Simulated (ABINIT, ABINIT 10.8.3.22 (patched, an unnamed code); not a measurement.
**Quasiparticle gap of LaAlH6 (R-3m) in ABINIT**

How does a plane-wave GW calculation on LaAlH6 (R-3m) run from the first input to the gap?

Method: PBEsol and many-body steps on it, plane waves, in ABINIT 10.8.3.22 (patched build).

## 1. The starting structure

The structure is trigonal, space group R-3m (No. 166). Conventional cell: a = 6.516 Å, b = 6.516 Å, c = 6.291 Å, α = 90.00°, β = 90.00°, γ = 120.00°. La has 12 H at 2.44 Å nearest. Nearest to Al lie 6 H at 1.72 Å. Nearest to H lie 1 Al at 1.72 Å and 5 H at 2.29 to 2.44 Å and 2 La at 2.44 Å. Farther neighbours are not listed.

Structure file:

```cif
data_structure
_symmetry_space_group_name_H-M 'P 1'
_symmetry_Int_Tables_number 1
_cell_length_a 4.3071
_cell_length_b 4.3071
_cell_length_c 4.3071
_cell_angle_alpha 98.302
_cell_angle_beta 98.302
_cell_angle_gamma 98.302
_cell_volume 77.11
loop_
_atom_site_label
_atom_site_type_symbol
_atom_site_fract_x
_atom_site_fract_y
_atom_site_fract_z
_atom_site_occupancy
La1 La 0.50000 0.50000 0.50000 1
Al2 Al 0.00000 0.00000 0.00000 1
H3 H 0.93995 0.29182 0.29182 1
H4 H 0.29182 0.93995 0.29182 1
H5 H 0.29182 0.29182 0.93995 1
H6 H 0.06005 0.70818 0.70818 1
H7 H 0.70818 0.06005 0.70818 1
H8 H 0.70818 0.70818 0.06005 1
```

The cell and positions are those that the Materials Project relaxed with its own functionals (PBE, PBE+U or r2SCAN), kept fixed. Spin-orbit coupling is left out unless a step names it.

## 2. Ground state

This step: ABINIT 10.8.3.22 (patched build); DFT, PBEsol, plane waves, norm-conserving pseudopotentials.

The ground-state density comes first.

Contents of run.abi:

```
acell 3*1.0 Angstrom
rprim 
  3.258000458606 1.881007441796 2.097130288200
  -3.258000458606 1.881007441796 2.097130288200
  -0.000000000000 -3.762014883593 2.097130288200
ntypat 3
znucl 57 13 1
natom 8
typat 1 2 3 3 3 3 3 3
xred 
  0.500000000000 0.500000000000 0.500000000000
  0.000000000000 0.000000000000 0.000000000000
  0.939950120000 0.291822870000 0.291822870000
  0.291822870000 0.939950120000 0.291822870000
  0.291822870000 0.291822870000 0.939950120000
  0.060049880000 0.708177130000 0.708177130000
  0.708177130000 0.060049880000 0.708177130000
  0.708177130000 0.708177130000 0.060049880000
pp_dirpath "pseudos"
pseudos "La.upf, Al.upf, H.upf"
ecut 50
ngkpt 6 6 6
nshiftk 1
shiftk 0 0 0
kptopt 1
chksymbreak 0
nband 18
occopt 1
tolvrs 1e-10
nstep 60
prtwf 0
optforces 0
optstress 0
indata_prefix "in"
outdata_prefix "out"
tmpdata_prefix "tmp"
```

On the command line:

```bash
$ abinit run.abi > log
```

Numbers of over 12 decimals in the logs are rounded to 6 here.

What it wrote:

```text
.Version 10.8.3.22 of ABINIT. v10.8.2 released Aug 2026.

 Symmetries : space group R-3 m (#166); Bravais hR (rhombohedral)
================================================================================
 Values of the parameters that define the memory need of the present run
     intxc =       0    ionmov =       0      iscf =       7    lmnmax =       8
     lnmax =       8     mgfft =      54  mpssoang =       4    mqgrid =    3001
     natom =       8  nloc_mem =       1    nspden =       1   nspinor =       1
    nsppol =       1      nsym =      12    n1xccc =    2501    ntypat =       3
    occopt =       1   xclevel =       2
-    mband =          18        mffmem =           1         mkmem =          32
       mpw =        8823          nfft =      157464          nkpt =          32
================================================================================
  Rough estimation (10% accuracy) of disk space for files :
================================================================================

--------------------------------------------------------------------------------
------------- Echo of variables that govern the present computation ------------
--------------------------------------------------------------------------------
 -outvars: echo values of preprocessed input variables --------
            acell      1.8897261259E+00  1.8897261259E+00  1.8897261259E+00 Bohr

      chksymbreak           0
             ecut      5.00000000E+01 Hartree
-          fftalg         112

              ixc     -116133
              kpt      0.00000000E+00  0.00000000E+00  0.00000000E+00
                       1.66666667E-01  0.00000000E+00  0.00000000E+00
                       3.33333333E-01  0.00000000E+00  0.00000000E+00
                       5.00000000E-01  0.00000000E+00  0.00000000E+00
                       1.66666667E-01  1.66666667E-01  0.00000000E+00
                       3.33333333E-01  1.66666667E-01  0.00000000E+00
                       5.00000000E-01  1.66666667E-01  0.00000000E+00
                      -3.33333333E-01  1.66666667E-01  0.00000000E+00
                      -1.66666667E-01  1.66666667E-01  0.00000000E+00
   [... 21 further rows ...]
                      -3.33333333E-01  5.00000000E-01  3.33333333E-01
                       5.00000000E-01  5.00000000E-01  5.00000000E-01
         kptrlatt        6    0    0      0    6    0      0    0    6
          kptrlen      4.88349112E+01
P           mkmem          32
            natom           8
            nband          18
            ngfft          54      54      54
             nkpt          32
            nstep          60
             nsym          12
           ntypat           3
              occ      2.000000  2.000000  2.000000  2.000000  2.000000  2.000000
                       2.000000  2.000000  2.000000  2.000000  0.000000  0.000000
                       0.000000  0.000000  0.000000  0.000000  0.000000  0.000000
        optforces           0
        optstress           0
            prtwf           0
            rprim      3.2580004586E+00  1.8810074418E+00  2.0971302882E+00
[...]
spgroup         166

           tolvrs      1.00000000E-10

             xred      5.0000000000E-01  5.0000000000E-01  5.0000000000E-01
[...]
znucl       57.00000   13.00000    1.00000

================================================================================

 chkinp: Checking input parameters for consistency.

================================================================================
== DATASET  1 ==================================================================
-   mpi_nproc: 1, omp_nthreads: -1 (-1 if OMP is not activated)

--- !DatasetInfo
iteration_state: {dtset: 1, }
dimensions: {natom: 8, nkpt: 32, mband: 18, nsppol: 1, nspinor: 1, nspden: 1, mpw: 8823, }
cutoff_energies: {ecut:  50.0, pawecutdg:  -1.0, }
electrons: {nelect:   2.00000000E+01, charge:   0.00000000E+00, occopt:   1.00000000E+00, tsmear:   1.00000000E-02, }

 Real(R)+Recip(G) space primitive vectors, cartesian coordinates (Bohr,Bohr^-1):
 R(1)=  6.1567286  3.5545889  3.9630019  G(1)=  0.0812120  0.0468877  0.0841113
 R(2)= -6.1567286  3.5545889  3.9630019  G(2)= -0.0812120  0.0468877  0.0841113
 R(3)=  0.0000000 -7.1091778  3.9630019  G(3)=  0.0000000 -0.0937755  0.0841113
 Unit cell volume ucvol=  5.2037320E+02 bohr^3
 Angles (23,13,12)=  9.83015991E+01  9.83015991E+01  9.83015991E+01 degrees

 getcut: wavevector=  0.0000  0.0000  0.0000  ngfft=  54  54  54
         ecut(hartree)=     50.000   => boxcut(ratio)=   2.08436

--- Pseudopotential description ------------------------------------------------
- La Generated using ONCVPSP code by D. R. Hamann
- 57.00000  11.00000  180301                  znucl, zion, pspdat
12 -116133 3 -1 1812                          pspcod,pspxc,lmax,lloc,mmax
     nproj     2     2     2     2
  pspatm : epsatm=   29.08531999
         --- l  ekb(1:nproj) -->
[...]
pspatm: atomic psp has been read  and splines computed

- Al Generated using ONCVPSP code by D. R. Hamann
- 13.00000   3.00000  180301                  znucl, zion, pspdat
12 -116133 2 -1 1876                          pspcod,pspxc,lmax,lloc,mmax
     nproj     2     2     2     0
  pspatm : epsatm=    0.68509285
         --- l  ekb(1:nproj) -->
[...]
pspatm: atomic psp has been read  and splines computed

- H Generated using ONCVPSP code by D. R. Hamann
-  1.00000   1.00000  180301                  znucl, zion, pspdat
12 -116133 1 -1 1180                          pspcod,pspxc,lmax,lloc,mmax
     nproj     2     1     0     0
  pspatm : epsatm=    0.35585368
         --- l  ekb(1:nproj) -->
[...]
1   -0.494138
 pspatm: atomic psp has been read  and splines computed

   6.38110698E+02                                ecore*ucvol(ha*bohr**3)
--------------------------------------------------------------------------------

_setup2: Arith. and geom. avg. npw (full set) are    8787.931    8787.917

================================================================================

--- !BeginCycle
iteration_state: {dtset: 1, }
solver: {iscf: 7, nstep: 60, nline: 4, wfoptalg: 0, }
tolerances: {tolvrs: 1.00E-10, }

     iter   Etot(hartree)      deltaE(h)  residm     vres2
 ETOT  1  -40.902684258729    -4.090E+01 5.523E-02 3.025E+02
 ETOT  2  -40.981702416052    -7.902E-02 8.184E-02 1.380E+01
 ETOT  3  -40.984648690869    -2.946E-03 8.194E-02 2.443E+00
 ETOT  4  -40.985500098822    -8.514E-04 3.652E-02 6.504E-02
 ETOT  5  -40.985767089659    -2.670E-04 6.072E-02 4.521E-01
 ETOT  6  -40.985900285773    -1.332E-04 3.700E-02 1.819E-01
 ETOT  7  -40.985921255681    -2.097E-05 8.150E-02 3.377E-01
 ETOT  8  -40.985934068671    -1.281E-05 2.553E-02 3.540E-01
 ETOT  9  -40.985963977036    -2.991E-05 2.802E-02 2.925E-03
 ETOT 10  -40.985967131313    -3.154E-06 1.099E-02 1.684E-03
[...]
ETOT 22  -40.985968897148    -5.918E-11 6.178E-03 1.528E-08
 ETOT 23  -40.985968897167    -1.981E-11 3.744E-03 8.771E-09
 ETOT 24  -40.985968897178    -1.068E-11 5.020E-03 2.481E-09
 ETOT 25  -40.985968897182    -3.894E-12 5.581E-03 2.726E-10
 ETOT 26  -40.985968897184    -1.741E-12 4.026E-03 9.032E-11

 At SCF step   26       vres2   =  9.03E-11 < tolvrs=  1.00E-10 =>converged.

--- !ResultsGS
iteration_state: {dtset: 1, }
comment   : Summary of ground state results
lattice_vectors:
- [  6.1567286,   3.5545889,   3.9630019, ]
- [ -6.1567286,   3.5545889,   3.9630019, ]
- [ -0.0000000,  -7.1091778,   3.9630019, ]
lattice_lengths: [   8.13915,    8.13915,    8.13915, ]
lattice_angles: [ 98.302,  98.302,  98.302, ] # degrees, (23, 13, 12)
lattice_volume:   5.2037320E+02
convergence: {deltae: -1.741E-12, res2:  9.032E-11, residm:  4.026E-03, diffor:  0.000E+00, }
etotal    :  -4.09859689E+01
entropy   :   0.00000000E+00
fermie    :   1.37704374E-01
cartesian_stress_tensor: null
pressure_GPa: null
xred      :
- [  5.0000E-01,   5.0000E-01,   5.0000E-01, La]
- [  0.0000E+00,   0.0000E+00,   0.0000E+00, Al]
- [  9.3995E-01,   2.9182E-01,   2.9182E-01,  H]
- [  2.9182E-01,   9.3995E-01,   2.9182E-01,  H]
- [  2.9182E-01,   2.9182E-01,   9.3995E-01,  H]
- [  6.0050E-02,   7.0818E-01,   7.0818E-01,  H]
- [  7.0818E-01,   6.0050E-02,   7.0818E-01,  H]
- [  7.0818E-01,   7.0818E-01,   6.0050E-02,  H]
cartesian_forces: null
force_length_stats: {min: null, max: null, mean: null, }

 Integrated electronic density in atomic spheres:
 ------------------------------------------------
 Atom  Sphere_radius  Integrated_density
[...]
================================================================================

 ----iterations are completed or convergence reached----

 Mean square residual over all n,k,spin=   48.416E-06; max=  40.265E-04
 reduced coordinates (array xred) for    8 atoms
[...]
0.291822870000      0.939950120000      0.291822870000
       0.291822870000      0.291822870000      0.939950120000
       0.060049880000      0.708177130000      0.708177130000
       0.708177130000      0.060049880000      0.708177130000
       0.708177130000      0.708177130000      0.060049880000
 rms dE/dt=  0.0000E+00; max dE/dt=  0.0000E+00; dE/dt below (all hartree)
    1       0.000000000000      0.000000000000      0.000000000000
    2       0.000000000000      0.000000000000      0.000000000000
    3       0.000000000000      0.000000000000      0.000000000000
    4       0.000000000000      0.000000000000      0.000000000000
    5       0.000000000000      0.000000000000      0.000000000000
    6       0.000000000000      0.000000000000      0.000000000000
    7       0.000000000000      0.000000000000      0.000000000000
    8       0.000000000000      0.000000000000      0.000000000000

 cartesian coordinates (angstrom) at end:
    1      0.000000    -5e-13     3.145695
    2      0.000000     0.000000     0.000000
    3      2.111599     1.219132     3.195179
    4     -2.111599     1.219132     3.195179
    5     -0.000000    -2.438264     3.195179
    6     -2.111599    -1.219132     3.096212
    7      2.111599    -1.219132     3.096212
    8      0.000000     2.438264     3.096212
 length scales=  1.889726125908  1.889726125908  1.889726125908 bohr
              =  1.000000000000  1.000000000000  1.000000000000 angstroms
 prteigrs : about to open file out_EIG
 Fermi (or HOMO) energy (hartree) =   0.13770   Average Vxc (hartree)=  -0.35684
 Eigenvalues (hartree) for nkpt=  32  k points:
 kpt#   1, nband= 18, wtk=  0.00463, kpt=  0.0000  0.0000  0.0000 (reduced coord)
  -1.00644   -0.41264   -0.40327   -0.40327   -0.14945    0.05403    0.05403    0.07225
   0.07225    0.07624    0.22231    0.26524    0.26965    0.27233    0.27507    0.27632
   0.27633    0.28283
 prteigrs : prtvol=0 or 1, do not print more k-points.

--- !EnergyTerms
iteration_state     : {dtset: 1, }
comment             : Components of total free energy in Hartree
kinetic             :  1.28807234754540E+01
hartree             :  5.05020772129544E+00
xc                  : -1.15298583804948E+01
Ewald energy        : -3.15544656766403E+01
psp_core            :  1.22625588805450E+00
local_psp           : -2.05468534005345E+01
non_local_psp       :  3.48802147568182E+00
total_energy        : -4.09859688971838E+01
total_energy_eV     : -1.11528503032703E+03
band_energy         : -4.13339082942367E+00

== END DATASET(S) ==============================================================
================================================================================

 -outvars: echo values of variables after computation  --------
           etotal     -4.0985968897E+01
            nband          18
             nkpt          32
          spgroup         166
 [... the other variables as echoed above ...]

 Calculation completed.
```

Wall time 7.2 min (1 MPI rank of Arm Neoverse V1, shared host); peak memory 0.18 GiB.

Numbers from this step:

```yaml
total_energy: -1115.2850 eV
gap: 2.302 eV
k_of_the_valence_top: 0.5, 0, 0
k_of_the_conduction_bottom: 0, 0, 0
least_direct_gap: 2.916 eV
```

The gap is indirect, with the least direct gap 0.61 eV higher.

## 3. Empty states on the mesh, 2×2×2 mesh, 147 bands

The sums over transitions need many empty states on a uniform mesh; this step solves for them.

Edit run.abi of step 2 so:

```diff
@@ -21,3 +21,3 @@
 ecut 50
-ngkpt 6 6 6
+ngkpt 2 2 2
 nshiftk 1
@@ -26,9 +26,10 @@
 chksymbreak 0
-nband 18
-occopt 1
-tolvrs 1e-10
+iscf -2
+irdden 1
+istwfk *1
+nband 147
+nbdbuf 12
+tolwfr 1e-09
 nstep 60
-prtwf 0
-optforces 0
-optstress 0
+prtvol 0
 indata_prefix "in"
```

On the command line:

```bash
$ abinit run.abi > log
```

What it wrote:

```text
.Version 10.8.3.22 of ABINIT. v10.8.2 released Aug 2026.

 Symmetries : space group R-3 m (#166); Bravais hR (rhombohedral)
[... echo of the input left out ...]
== DATASET  1 ==================================================================
-   mpi_nproc: 1, omp_nthreads: -1 (-1 if OMP is not activated)

--- !DatasetInfo
iteration_state: {dtset: 1, }
dimensions: {natom: 8, nkpt: 4, mband: 147, nsppol: 1, nspinor: 1, nspden: 1, mpw: 8790, }
cutoff_energies: {ecut:  50.0, pawecutdg:  -1.0, }
electrons: {nelect:   2.00000000E+01, charge:   0.00000000E+00, occopt:   1.00000000E+00, tsmear:   1.00000000E-02, }

 Real(R)+Recip(G) space primitive vectors, cartesian coordinates (Bohr,Bohr^-1):
 R(1)=  6.1567286  3.5545889  3.9630019  G(1)=  0.0812120  0.0468877  0.0841113
 R(2)= -6.1567286  3.5545889  3.9630019  G(2)= -0.0812120  0.0468877  0.0841113
 R(3)=  0.0000000 -7.1091778  3.9630019  G(3)=  0.0000000 -0.0937755  0.0841113
 Unit cell volume ucvol=  5.2037320E+02 bohr^3
 Angles (23,13,12)=  9.83015991E+01  9.83015991E+01  9.83015991E+01 degrees

 getcut: wavevector=  0.0000  0.0000  0.0000  ngfft=  54  54  54
         ecut(hartree)=     50.000   => boxcut(ratio)=   2.08436

--- Pseudopotential description ------------------------------------------------
- La Generated using ONCVPSP code by D. R. Hamann
- 57.00000  11.00000  180301                  znucl, zion, pspdat
12 -116133 3 -1 1812                          pspcod,pspxc,lmax,lloc,mmax
     nproj     2     2     2     2
  pspatm : epsatm=   29.08531999
         --- l  ekb(1:nproj) -->
             0    6.695600    0.639047
             1    6.383649    1.151322
             2    3.612966    0.847811
[...]
pspatm: atomic psp has been read  and splines computed

- Al Generated using ONCVPSP code by D. R. Hamann
- 13.00000   3.00000  180301                  znucl, zion, pspdat
12 -116133 2 -1 1876                          pspcod,pspxc,lmax,lloc,mmax
     nproj     2     2     2     0
  pspatm : epsatm=    0.68509285
         --- l  ekb(1:nproj) -->
[...]
pspatm: atomic psp has been read  and splines computed

- H Generated using ONCVPSP code by D. R. Hamann
-  1.00000   1.00000  180301                  znucl, zion, pspdat
12 -116133 1 -1 1180                          pspcod,pspxc,lmax,lloc,mmax
     nproj     2     1     0     0
  pspatm : epsatm=    0.35585368
         --- l  ekb(1:nproj) -->
[...]
1   -0.494138
 pspatm: atomic psp has been read  and splines computed

--------------------------------------------------------------------------------

================================================================================
 prteigrs : about to open file out_EIG
 Non-SCF case, kpt    1 (  0.00000  0.00000  0.00000), residuals and eigenvalues=
  2.17E-10  3.67E-10  2.05E-10  8.68E-10  6.32E-10  2.17E-10  5.48E-10  4.27E-10
  6.23E-10  2.51E-10  1.14E-10  7.52E-10  1.55E-10  1.81E-10  6.48E-10  1.20E-10
  6.18E-10  3.24E-10  1.80E-10  2.51E-10  1.74E-10  1.26E-10  4.50E-10  1.04E-10
[...]
-1.0064E+00 -4.1264E-01 -4.0327E-01 -4.0327E-01 -1.4945E-01  5.4033E-02
  5.4033E-02  7.2249E-02  7.2249E-02  7.6236E-02  2.2231E-01  2.6522E-01
  2.6855E-01  2.7075E-01  2.7075E-01  2.7631E-01  2.7631E-01  2.8199E-01
[...]
2.6693E+00  2.6693E+00  2.6743E+00  2.6803E+00  2.6803E+00  2.6817E+00
  2.7196E+00  2.7196E+00  2.7536E+00  2.8129E+00  2.8129E+00  2.8270E+00
[...]
prteigrs : prtvol=0 or 1, do not print more k-points.

--- !ResultsGS
iteration_state: {dtset: 1, }
comment   : Summary of ground state results
lattice_vectors:
- [  6.1567286,   3.5545889,   3.9630019, ]
- [ -6.1567286,   3.5545889,   3.9630019, ]
- [ -0.0000000,  -7.1091778,   3.9630019, ]
lattice_lengths: [   8.13915,    8.13915,    8.13915, ]
lattice_angles: [ 98.302,  98.302,  98.302, ] # degrees, (23, 13, 12)
lattice_volume:   5.2037320E+02
convergence: {deltae:  0.000E+00, res2:  0.000E+00, residm:  9.990E-10, diffor:  0.000E+00, }
etotal    :  -4.09859689E+01
entropy   :   0.00000000E+00
fermie    :   1.37704374E-01
cartesian_stress_tensor: null
pressure_GPa: null
xred      :
- [  5.0000E-01,   5.0000E-01,   5.0000E-01, La]
- [  0.0000E+00,   0.0000E+00,   0.0000E+00, Al]
- [  9.3995E-01,   2.9182E-01,   2.9182E-01,  H]
- [  2.9182E-01,   9.3995E-01,   2.9182E-01,  H]
- [  2.9182E-01,   2.9182E-01,   9.3995E-01,  H]
- [  6.0050E-02,   7.0818E-01,   7.0818E-01,  H]
- [  7.0818E-01,   6.0050E-02,   7.0818E-01,  H]
- [  7.0818E-01,   7.0818E-01,   6.0050E-02,  H]
cartesian_forces: null
force_length_stats: {min: null, max: null, mean: null, }

 Integrated electronic density in atomic spheres:
 ------------------------------------------------
 Atom  Sphere_radius  Integrated_density
[...]
================================================================================

 ----iterations are completed or convergence reached----

 Mean square residual over all n,k,spin=   47.103E-11; max=  99.897E-11
 reduced coordinates (array xred) for    8 atoms
[...]
0.708177130000      0.708177130000      0.060049880000

 cartesian coordinates (angstrom) at end:
    1      0.000000    -5e-13     3.145695
    2      0.000000     0.000000     0.000000
    3      2.111599     1.219132     3.195179
[...]
7      2.111599    -1.219132     3.096212
    8      0.000000     2.438264     3.096212
 length scales=  1.889726125908  1.889726125908  1.889726125908 bohr
              =  1.000000000000  1.000000000000  1.000000000000 angstroms
 prteigrs : about to open file out_EIG
 Eigenvalues (hartree) for nkpt=   4  k points:
 kpt#   1, nband=147, wtk=  0.12500, kpt=  0.0000  0.0000  0.0000 (reduced coord)
[...]
2.60892    2.60920    2.60920    2.65735    2.66928    2.66928    2.67425    2.68030
   2.68030    2.68173    2.71964    2.71964    2.75364    2.81290    2.81290    2.82698
   2.86709    2.92048    2.92682
 prteigrs : prtvol=0 or 1, do not print more k-points.

== END DATASET(S) ==============================================================
================================================================================

 -outvars: echo values of variables after computation  --------
            nband         147
             nkpt           4
          spgroup         166
 [... the other variables as echoed above ...]

 Calculation completed.
```

It took 2.9 min on 1 MPI rank; peak memory 0.16 GiB.

Numbers from this step:

- gap: 2.302 eV
- k of the valence top: 0.5, 0, 0
- k of the conduction bottom: 0, 0, 0
- least direct gap: 3.039 eV
- k points computed: 4
- lowest point of the top converged band, above the valence top: 68.1248 eV

On this mesh the gap is 2.302 eV.

(Part 1 of 2 ends here.)

[Paths, hosts, dates, memory and timing lines, banners, echoed tables and standing remarks are left out of the program output.]

[Logs are printed without paths, hosts, clocks, repeated set-up lines and the standing remarks that a program may print on its own settings, such as how far it seeks lower states.]

[Runs of the session that timed out or met a known fault of the program may be left out.]

[Hosts, paths, dates, database ids (printed as entryN), source tags and the programs' standing remarks are cut or masked in the printed files.]

[G0W0 gaps are taken among the corrected bands and points alone; a level outside them can change the order at an edge.]

[Where the unnamed code stands beside ABINIT at settings called matched, ABINIT's density can come from a denser mesh and the files from another edition; pairs whose starting gaps differed by over 0.03 eV were left out, so agreement reads better than it is.]
